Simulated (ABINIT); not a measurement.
# WSe2 (P6_3/mmc): Bethe-Salpeter spectra with ABINIT, part 2 of 2

Aim: follow the lowest exciton of WSe2 (P6_3/mmc) as the mesh is refined.

ABINIT 10.8.3; PBE and many-body steps on it, plane waves. Known limits of the many-body steps: not at the basis limit; no spin-orbit coupling; coarse k mesh; bindings not settled in the k mesh.

So far. Step 9 (Empty states on the mesh, 9×9×2 mesh, 76 bands): On this mesh the gap is 1.074 eV. Step 10 (k mesh (9×9×2)): The lowest state lies at 2.057 eV, 0.080 eV under the direct gap.

The database entry behind the starting cell differs from later determinations by our own check (a about 0.2 % long), so it need not match the best structure at ambient conditions.

## Step 11: Empty states on the mesh, 12×12×4 mesh, 76 bands

This step: DFT, PBE, plane waves, norm-conserving pseudopotentials.

Input file run.abi:

```
acell 3*1.0 Angstrom
rprim 
  3.290000000028 -0.000000000007 0.000000000000
  -1.645000000008 2.849223578479 0.000000000000
  0.000000000000 0.000000000000 12.970000000000
ntypat 2
znucl 74 34
natom 6
typat 1 1 2 2 2 2
xred 
  0.333333333333 0.666666666667 0.250000000000
  0.666666666667 0.333333333333 0.750000000000
  0.333333333333 0.666666666667 0.621000000000
  0.666666666667 0.333333333333 0.121000000000
  0.333333333333 0.666666666667 0.879000000000
  0.666666666667 0.333333333333 0.379000000000
pp_dirpath "pseudos"
pseudos "W.upf, Se.upf"
ecut 58
ngkpt 12 12 4
nshiftk 1
shiftk 0 0 0
kptopt 1
chksymbreak 0
iscf -2
irdden 1
istwfk *1
nband 76
nbdbuf 6
tolwfr 1e-09
nstep 60
prtvol 0
indata_prefix "in"
outdata_prefix "out"
tmpdata_prefix "tmp"
```

Started as:

```console
> OMP_NUM_THREADS=1 mpirun -n 4 abinit run.abi > log
```

The job ended after 9.4 min (4 MPI ranks of Arm Neoverse V2, shared host; peak memory 1.6 GiB; 38 min of CPU time).

This step gave:

| Item | Value |
| --- | --- |
| gap | 0.9782 eV |
| k of the valence top | 0, 0, 0 |
| k of the conduction bottom | 0.1667, 0.1667, 0 |
| least direct gap | 1.524 eV |
| k points computed | 57 |
| lowest point of the top converged band, above the valence top | 2.855 eV |

On this mesh the gap is 0.978 eV.

## Step 12: k mesh (12×12×4)

This step: Bethe-Salpeter equation on PBE with a scissors shift, plane waves, norm-conserving pseudopotentials.

Edit run.abi of step 11 so:

```diff
@@ -24,10 +24,21 @@
 chksymbreak 0
-iscf -2
+istwfk *1
+occopt 1
+irdwfk 1
+optdriver 99
+bs_calctype 1
+mbpt_sciss 0.613 eV
+bs_loband 61
+nband 64
+bs_exchange_term 1
+bs_coulomb_term 21
+bs_coupling 0
+bs_algorithm 1
+bs_freq_mesh 0 5 0.05 eV
+zcut 0.1 eV
+ecuteps 3
+ecutwfn 29
+inclvkb 2
+mdf_epsinf 18.75
 irdden 1
-istwfk *1
-nband 76
-nbdbuf 6
-tolwfr 1e-09
-nstep 60
-prtvol 0
 indata_prefix "in"
```

It took 5.2 min on 4 MPI ranks; peak memory 8.5 GiB; 21 min of CPU time.

Numbers from this step:

```
direct gap of the transition levels                            : 2.137 eV
transitions in the window                                      : 2304
first strong exciton (over a fiftieth of the strongest listed) : 2.085 eV
lowest state                                                   : 2.085 eV
binding of the lowest state below the direct gap               : 0.05189 eV
Coulomb term of one mesh cell                                  : 0.05291 eV
```

The binding is 0.98 times the screened Coulomb term of one mesh cell (0.05 eV), so it is not shown settled.

The lowest state lies at 2.085 eV, 0.052 eV under the direct gap.

The window of bands is narrower than in the first exciton run, so this row is not like for like with it.

## Step 13: Triplet (no exchange term)

Edit run.abi of step 12 so:

```diff
@@ -19,3 +19,3 @@
 ecut 58
-ngkpt 12 12 4
+ngkpt 3 3 1
 nshiftk 1
@@ -30,6 +30,6 @@
 mbpt_sciss 0.613 eV
-bs_loband 61
-nband 64
-bs_exchange_term 1
-bs_coulomb_term 21
+bs_loband 56
+nband 70
+bs_exchange_term 0
+bs_coulomb_term 11
 bs_coupling 0
@@ -41,4 +41,3 @@
 inclvkb 2
-mdf_epsinf 18.75
-irdden 1
+irdscr 1
 indata_prefix "in"
```

Wall time 18 s (4 MPI ranks); peak memory 0.8 GiB.

The lowest triplet lies at 1.703 eV; without spin-orbit coupling triplets are dark, so no spectrum is read.

## Step 14: Negative scissors

Edit run.abi of step 13 so:

```diff
@@ -29,6 +29,6 @@
 bs_calctype 1
-mbpt_sciss 0.613 eV
+mbpt_sciss -3.0 eV
 bs_loband 56
 nband 70
-bs_exchange_term 0
+bs_exchange_term 1
 bs_coulomb_term 11
@@ -36,4 +36,4 @@
 bs_algorithm 1
-bs_freq_mesh 0 5 0.05 eV
-zcut 0.1 eV
+bs_freq_mesh 0 2 0.05 eV
+zcut 0.15 eV
 ecuteps 3
```

It took 18 s on 4 MPI ranks; peak memory 0.8 GiB.

The run stopped with an error after 18 s.

The program's words: The integral of the imaginary of dielectric function is negative !!!

The fault put into this input: negative scissors.

## Step 15: The runs together

Times are wall times on 4 MPI ranks of Arm Neoverse V2, shared host, good to a factor of about two.

```csv
run,mesh,transitions,broadening (eV),direct gap (eV),lowest state (eV),binding (eV),mesh cell's term (eV),tallest peak (eV),height,time
excitons,3×3×1,504,0.1,2.137,1.834,0.303,0.212,1.85,53.0,20 s
model screening,3×3×1,36,0.1,2.137,1.928,0.209,0.212,1.95,42.3,6.3 s
k mesh (6×6×2),6×6×2,288,0.1,2.137,2.040,0.097,0.106,3.20,12.4,20 s
k mesh (9×9×2),9×9×2,648,0.1,2.137,2.057,0.080,0.081,2.95,13.2,45 s
k mesh (12×12×4),12×12×4,2304,0.1,2.137,2.085,0.052,0.053,3.10,11.0,5.2 min
triplet (no exchange term),3×3×1,504,0.1,2.137,1.703,0.434,0.212,-,-,18 s
```

## Step 16: What came out

```json
{
  "excitons": "lowest state 1.834 eV (not settled in the k mesh)",
  "model screening": "lowest state 1.928 eV (not settled in the k mesh)",
  "k mesh (6×6×2)": "lowest state 2.040 eV (not settled in the k mesh)",
  "k mesh (9×9×2)": "lowest state 2.057 eV (not settled in the k mesh)",
  "k mesh (12×12×4)": "lowest state 2.085 eV (not settled in the k mesh)",
  "triplet (no exchange term)": "lowest state 1.703 eV"
}
```

**Reading.** On the 3×3×1 mesh the lowest exciton lies at 1.834 eV, 0.303 eV below the direct gap; one cell of the mesh carries a screened Coulomb term of 0.21 eV by a cubic estimate, rough for this lattice, so this binding is not shown settled. Between the two densest meshes the binding falls by 1.02 of the fall in the mesh cell's term (the screened Coulomb energy of a charge repeated on the supercell that the mesh stands for). The binding is still 1.0 times that term, so the mesh does not resolve the exciton and no limit can be drawn. Model screening, against «excitons (3×3×1)»: the lowest state moves by +0.094 eV (keys changed: bs_loband, nband, bs_coulomb_term, irdscr, mdf_epsinf and irdden). k mesh (6×6×2), against «model screening (3×3×1)»: the lowest state moves by +0.112 eV (keys changed: ngkpt). k mesh (9×9×2), against «k mesh (6×6×2)»: the lowest state moves by +0.016 eV (keys changed: ngkpt). k mesh (12×12×4), against «k mesh (9×9×2)»: the lowest state moves by +0.028 eV (keys changed: ngkpt). Triplet (no exchange term), against «excitons (3×3×1)»: the lowest state moves by −0.131 eV (keys changed: bs_exchange_term). Triplets are dark. A rigid shift treats all transitions alike. In the G0W0 table the openings from the upper filled bands to the empty bands at the same k run from +0.48 to +0.94 eV (median +0.65), where the shift is +0.61 eV, so peaks stand off by such differences. Lines within a few meV of each other can be one level split by numerical noise, or distinct levels. Screening is static and electronic alone, and only transitions inside the band window count. The 3×3×1 mesh is coarse for this cell, which bears on the long-range parts of exchange and screening. The many-body steps are scalar-relativistic: spin-orbit coupling is not in them.

[Paths, hosts, dates, memory and timing lines, banners, echoed tables and standing remarks are left out of the program output.]

[Logs are printed without paths, hosts, clocks, repeated set-up lines and the standing remarks that a program may print on its own settings, such as how far it seeks lower states.]

[Runs of the session that timed out or met a known fault of the program may be left out.]

[Hosts, paths, dates, database ids (printed as entryN), source tags and the programs' standing remarks are cut or masked in the printed files.]

[G0W0 gaps are taken among the corrected bands and points alone; a level outside them can change the order at an edge.]

[Where the unnamed code stands beside ABINIT at settings called matched, ABINIT's density can come from a denser mesh and the files from another edition; pairs whose starting gaps differed by over 0.03 eV were left out, so agreement reads better than it is.]
